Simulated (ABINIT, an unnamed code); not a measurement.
## Tm: heat capacity C_V against temperature, fitted and tested on a withheld row

This is not the structure that Tm takes at ambient pressure and room temperature (hexagonal, No. 194); it is a model or a phase of other conditions.

System: Tm, 1 Tm in the cell, space group Fm-3m. Cell as run: a = 3.409, b = 3.409, c = 3.409 Å, angles 60.0, 60.0, 60.0°, 1 atoms.

Method: DFT PBEsol, scalar-relativistic, plane waves, PseudoDojo norm-conserving, 4f in core pseudopotentials (the lanthanide files made for PBE) (ABINIT 10.8.3). Settings shared by all rows: cutoff 21 Ha, 12×12×12 k-mesh, nonlocal form spherical harmonics, methfessel-paxton occupations, smearing width 0.01 Ha, 4×4×4 q-mesh, DOS mesh 16×16×16. The files freeze the 4f shell of Tm into the core, so its moment is left out. The base run prints -2.9 GPa, mostly the error of a finite basis; the relaxation, with a smoothed and higher cutoff, had brought the cell to rest. An error of this size shows a cutoff that is short for these files. λ is 0.46 by tetrahedra on the dense mesh and 0.52 by the unnamed code's sums without a broadening; neither is converged in the meshes. These are harmonic frequencies at zero temperature: anharmonic shifts and linewidths and thermal expansion are left out. Spin-orbit coupling is left out, which can matter for the heavy elements here. The 4f electrons are frozen in the core as for a trivalent ion, in files made for PBE, so their moments and any magnetic order are left out. The cutoff lies under the value recommended for these files.

Harmonic thermodynamic functions per atom, summed over the density of states scaled to three modes an atom; melting is ignored.

Results; the value marked ? is withheld:

| temperature (K) | heat capacity C_V (J/mol-atom/K) |
| --- | --- |
| 0 | 0.00 |
| 50 | 16.16 |
| 100 | 22.20 |
| 200 | ? |
| 300 | 24.62 |
| 400 | 24.76 |
| 500 | 24.82 |
| 600 | 24.86 |
| 700 | 24.88 |
| 800 | 24.90 |
| 900 | 24.91 |
| 1000 | 24.91 |

Choose a law, fit it, and give the withheld heat capacity C_V (temperature = 200 K).

**Law.** At high temperature the harmonic heat capacity approaches 3R as C_V = 3R (1 − Θ²/20T² + b/T⁴), a parabola in 1/T², with Θ the second-moment Debye temperature. Only rows above 0.85 × 3R are used. In symbols, C_V = c0 + c1 w + c2 w², w = 10⁴/T², with heat capacity C_V in J/mol-atom/K.

**Fit.** Least squares on 9 rows gives c0 = 24.9418, c1 = -2.9282 and c2 = 0.18646.

| temperature (K) | w | computed | fit | computed − fit |
| --- | --- | --- | --- | --- |
| 100 | 1 | 22.20 | 22.200 | 0.000 |
| 300 | 0.11111 | 24.62 | 24.619 | 0.001 |
| 400 | 0.0625 | 24.76 | 24.760 | 0.000 |
| 500 | 0.04 | 24.82 | 24.825 | -0.005 |
| 600 | 0.027778 | 24.86 | 24.861 | -0.001 |
| 700 | 0.020408 | 24.88 | 24.882 | -0.002 |
| 800 | 0.015625 | 24.90 | 24.896 | 0.004 |
| 900 | 0.012346 | 24.91 | 24.906 | 0.004 |
| 1000 | 0.01 | 24.91 | 24.913 | -0.003 |

The intercept, 24.94, stands against 3R = 24.94 J/(mol K). From the linear term, Θ = √(−20 × 10⁴ c1 / c0) = 153 K.

**Prediction.** At temperature = 200 K, w = 0.25, so the law predicts 24.221 J/mol-atom/K. The computed value is 24.22 J/mol-atom/K, within one unit of its last digit of the prediction. The row lies between fitted rows, so this is an interpolation. The miss is of the size of the rounding of the printed values.

Wall times in the study that this comes from, which may hold more runs than are used here (ABINIT, PBEsol, Tm, 1 atom, k-mesh 12×12×12, cutoff 21 Ha), on shared hosts:

| run | q-mesh | hardware | wall time |
| --- | --- | --- | --- |
| single point | – | 4 MPI ranks of Arm Neoverse V1 | 8.1 s |
| phonons by linear response | 4×4×4 | 4 MPI ranks of Arm Neoverse V1 | 28 min |
| phonon density of states | 4×4×4 | 1 thread of Arm Neoverse V1 | 0.56 s |

Each time is that of one step. Some steps read the files of earlier runs, which need not all be listed here.

[Hosts, paths, dates, database ids (printed as entryN), source tags and the programs' standing remarks are cut or masked in the printed files.]
